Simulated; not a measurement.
# Cost against accuracy in the optics of MgI2 (model structure), part 2 of 2

Aim: to see which settings the spectrum of MgI2 (model structure) depends on, and what each costs. The structure is a model built here, which may or may not match a known phase.

DFT, PBE, plane-wave PAW, default files, scalar-relativistic, independent-particle optical response without local fields.

So far. Step 4 (PBE on a coarse mesh, 6×6×1): The static polarisability goes from 2.12 to 2.03 Å and the least direct gap stays at 3.99 eV, in 11 % of the base run's time. The lines are 0.15 eV wide here and 0.1 eV there, which moves peaks by itself. Step 5 (Hybrid HSE06): Against “PBE on a coarse mesh, 6×6×1”: The static polarisability goes from 2.03 to 1.62 Å and the least direct gap goes from 3.99 to 5.01 eV, at 77 times that run's time.

In doubt: masses and optical values from hybrid runs of this build are listed as unsure, which bears on optical spectra.

## 6. Sum at the mesh points, 13×13×1 (continued)

The absorbance of the free sheet has structure finer than the step of the table below, so its rows give means over 0.5 eV, whole bins alone (the curve runs from 0 to 20 eV). Peaks (eV: height): base run 5.25: 16.4, 5.90: 19.3, 7.30: 21.7, 7.95: 17.7; sum at the mesh points, 13×13×1 5.15: 18.2, 5.85: 20.9, 6.75: 19.3, 7.25: 25.3, 7.85: 17.1, 10.10: 8.72.

The runs together. Table of absorbance of the free sheet by photon energy; means over each step:

| photon energy (eV) | base run (%) | sum at the mesh points, 13×13×1 (%) |
| --- | --- | --- |
| 3.5 | 4.1e-5 | 2.0e-4 |
| 4.0 | 1.38 | 1.33 |
| 4.5 | 3.35 | 3.86 |
| 5.0 | 12.0 | 11.9 |
| 5.5 | 11.7 | 10.7 |
| 6.0 | 16.3 | 17.3 |
| 6.5 | 15.7 | 14.9 |
| 7.0 | 17.7 | 18.0 |
| 7.5 | 16.9 | 16.5 |
| 8.0 | 15.9 | 15.9 |
| 8.5 | 11.5 | 11.3 |
| 9.0 | 7.38 | 7.49 |
| 9.5 | 6.27 | 6.43 |
| 10.0 | 6.94 | 6.73 |
| 10.5 | 6.62 | 6.53 |
| 11.0 | 5.46 | 5.66 |
| 11.5 | 4.13 | 3.88 |
| 12.0 | 3.46 | 3.64 |
| 12.5 | 3.60 | 3.62 |
| 13.0 | 3.34 | 3.09 |
| 13.5 | 2.54 | 2.70 |
| 14.0 | 2.56 | 2.42 |
| 14.5 | 2.65 | 2.82 |
| 15.0 | 3.08 | 3.05 |
| 15.5 | 2.54 | 2.43 |
| 16.0 | 2.22 | 2.34 |
| 16.5 | 2.05 | 1.95 |
| 17.0 | 2.38 | 2.57 |
| 17.5 | 2.02 | 1.75 |
| 18.0 | 1.93 | 2.10 |
| 18.5 | 1.83 | 1.85 |
| 19.0 | 1.63 | 1.58 |
| 19.5 | 1.43 | 1.46 |

The static polarisability stays at 2.12 Å and the least direct gap stays at 3.99 eV, in 45 % of the base run's time.

## 7. Settings drawn wide

A setting or two is moved away from the usual value to see whether the spectrum cares.

Input file input.yaml:

```yaml
crystal:
  lattice:
    - [4.2008339643, 0.0, 0.0]
    - [2.1004169821, 3.6380289301, 0.0]
    - [0.0, 0.0, 18.35]
  atoms:
    - { symbol: I, position: [0.6666666667, 0.6666666667, 0.4086909954] }
    - { symbol: I, position: [0.3333333333, 0.3333333333, 0.5913090046] }
    - { symbol: Mg, position: [0.0, 0.0, 0.5] }
kpoints:
  mp_grid: { grid: [7, 7, 1] }
scf:
  occupations: { method: fermi_dirac, width: 0.1 }
hamiltonian:
  xc: pbe
  pseudopotentials: { kind: paw }
output:
  optics:
    e_range: [0, 20]
    de: 0.05
    sigma: 0.1
    nscf_kmesh: { grid: [15, 15, 1] }
    bands: { spectra_wanted_up_to: 20 }
```

The run is started by

```sh
$ dft run input.yaml --threads 4 --pin off --max-ram 8192MiB --backend cpu --events-out ev --progress --plain --runs-dir out
```

Numbers of over 12 decimals in the logs are rounded to 6 here.

What it wrote:

```text
[...]
Crystal: 3 atoms, lattice volume = 280.439 Å³
Basis set: ecut = 420 eV, 5407 PW (Γ)
Bands: 27, of which v1, the nominal top of the filled ones, is band 22 counted from 1 (21 counted from 0)
[...]
k-points: 8 of 49
[...]
SCF 1 converged in 11 iterations: F = -16952.815398 eV  dr2 = 3.95e-13
[...]
SCF converged after 11 iterations
Free energy (F): -16952.815398 eV
[...]
Fermi energy:    -0.478975 eV
[...]
(head of the table of spectra)
# eps_inf(xx yy zz) = 2.450505 2.450505 2.269795
# eps_inf_bands = all
# eps_inf_summed_bands(xx yy zz) = 2.440612 2.440612 2.259829
# eps_inf_completed(xx yy zz) = 2.450505 2.450505 2.269795
# k_sum = mesh_cells
# eps2_relative_error = 0.0007
# eps_inf_relative_error = 0.0040
# f_sum_n_eff(xx yy zz) = 31.443841 31.443841 31.368807 of n_electrons = 44.000000
# f_sum_n_eff_momentum_only(xx yy zz) = 15.846417 15.846417 15.809301
# n_bands = 129
# n_bands_set_by = photon_energy
# valid_up_to_ev = 31.378455
# evaluated_top_ev = 108.300000
# all_electron_strengths = true
# band_completion = completed
# lanczos_steps = 4
# wanted_up_to_ev = 20.000000
# change_inside_cells = 0.0001 (estimated)
```

Wall time 16 s (4 threads of AMD EPYC 9R45, shared host); peak memory 1.7 GiB.

Numbers from this step:

- bands summed: 129
- spectra valid up to: 31.38 eV
- program's estimate of the k-sum error in Im epsilon: 0.07 %
- electrons in the f-sum: 31.44

The absorbance of the free sheet has structure finer than the step of the table below, so its rows give means over 1 eV, whole bins alone (the curve runs from 0 to 20 eV). Peaks (eV: height): base run 5.2: 16.4, 5.9: 19.3, 7.3: 21.7, 8.0: 17.7; settings drawn wide 5.2: 16.4, 5.9: 19.3, 7.3: 21.7, 8.0: 17.7.

The runs together. Absorbance of the free sheet against photon energy; means over each step:

| photon energy (eV) | base run (%) | settings drawn wide (%) |
| --- | --- | --- |
| 3 | 0 | 0 |
| 4 | 1.41 | 1.41 |
| 5 | 10.2 | 10.2 |
| 6 | 14.6 | 14.6 |
| 7 | 17.7 | 17.7 |
| 8 | 14.7 | 14.7 |
| 9 | 7.70 | 7.70 |
| 10 | 6.73 | 6.73 |
| 11 | 5.58 | 5.58 |
| 12 | 3.54 | 3.54 |
| 13 | 3.29 | 3.29 |
| 14 | 2.49 | 2.49 |
| 15 | 2.91 | 2.91 |
| 16 | 2.23 | 2.23 |
| 17 | 2.22 | 2.22 |
| 18 | 1.94 | 1.94 |
| 19 | 1.59 | 1.59 |

The static polarisability stays at 2.12 Å, the least direct gap stays at 3.99 eV, the onset stays at 3.99 eV and the strongest peak stays at 7.28 eV, at about the same cost.

## 8. One more variant

In this try the input is made faulty on purpose, to show what that does.

input.yaml, as its differences from that of step 7:

```diff
@@ -12,3 +12,4 @@
 scf:
-  occupations: { method: fermi_dirac, width: 0.1 }
+  occupations: { method: fixed }
+  max_iter: 60
 hamiltonian:
@@ -23 +24,2 @@
     bands: { spectra_wanted_up_to: 20 }
+    scheme: voigt
```

What it wrote:

```text
Error: YAML parse error: error: line 25 column 5: unknown variant `voigt`, expected one of fermi_dirac, gaussian, methfessel_paxton
  --> <input>:25:5
   |
23 |     nscf_kmesh: { grid: [15, 15, 1] }
24 |     bands: { spectra_wanted_up_to: 20 }
25 |     scheme: voigt
   |     ^ unknown variant `voigt`, expected one of fermi_dirac, gaussian, methfessel_paxton
```

It took 0.02 s on 4 threads; peak memory 0.031 GiB.

The run ended with an error.

The program's message: “Error: YAML parse error: error: line 25 column 5: unknown variant `voigt`, expected one of fermi_dirac, gaussian, methfessel_paxton”

The change that led to it: output.optics.scheme = "voigt".

The base run's input doesn't have this fault.

## 9. The ladder

Missteps, static runs and runs along another axis are left out of this table.

Times are for 4 threads of AMD EPYC 9R45, shared host. The series side by side:

| no. | run | static polarisability along x (Å) | least direct gap on the mesh (eV) | time | memory (GiB) |
| --- | --- | --- | --- | --- | --- |
| 1 | spectrum | 2.118 | 3.995 | 13 s | 1.4 |
| 2 | PBE on a coarse mesh, 6×6×1 (k not converged) | 2.035 | 3.991 | 1.3 s | 0.55 |
| 3 | hybrid HSE06 (k not converged) | 1.620 | 5.013 | 1.7 min | 2.0 |
| 4 | sum at the mesh points, 13×13×1 (k not converged) | 2.118 | 3.995 | 5.7 s | 0.90 |
| 5 | settings drawn wide | 2.118 | 3.995 | 16 s | 1.7 |

## 10. Results

```
static polarisability along x                         : 2.12 Å
onset (0.5 % absorbance, or the direct gap if higher) : 3.99 eV
strongest absorbance peak                             : 7.28 eV
peak absorbance                                       : 21.8 %
```

**Reading.** The static polarisability, missteps apart, moves most in “hybrid HSE06, against PBE on a coarse mesh, 6×6×1” (-20 %) and “PBE on a coarse mesh, 6×6×1” (-4 %). It changes by under 1 % in “settings drawn wide” and “sum at the mesh points, 13×13×1”. Lines 0.1 eV wide carry a tail of absorption under the direct gap, past the threshold already at 3.93 eV. Across the runs of step 9 the static polarisability along x runs from 1.62 Å (hybrid HSE06 (k not converged)) to 2.12 Å (spectrum), while the wall time spans a factor of 77. Excitons and phonon-assisted transitions are missing, and so are local fields; PBE gaps are as a rule too small, which pulls the onset down and the polarisability up. In the base run ε includes the program's bounded estimate of what the bands above those summed add. Spin-orbit coupling is left out although heavy atoms are present. In the base run the cell is 18.4 Å high, and the in-plane polarisability is (ε − 1) times that height over 4π; a run in another cell uses its own height.

[Logs are printed without paths, hosts, clocks, repeated set-up lines and the standing remarks that a program may print on its own settings, such as how far it seeks lower states.]

[Hosts, paths, dates, database ids (printed as entryN), source tags and the programs' standing remarks are cut or masked in the printed files.]
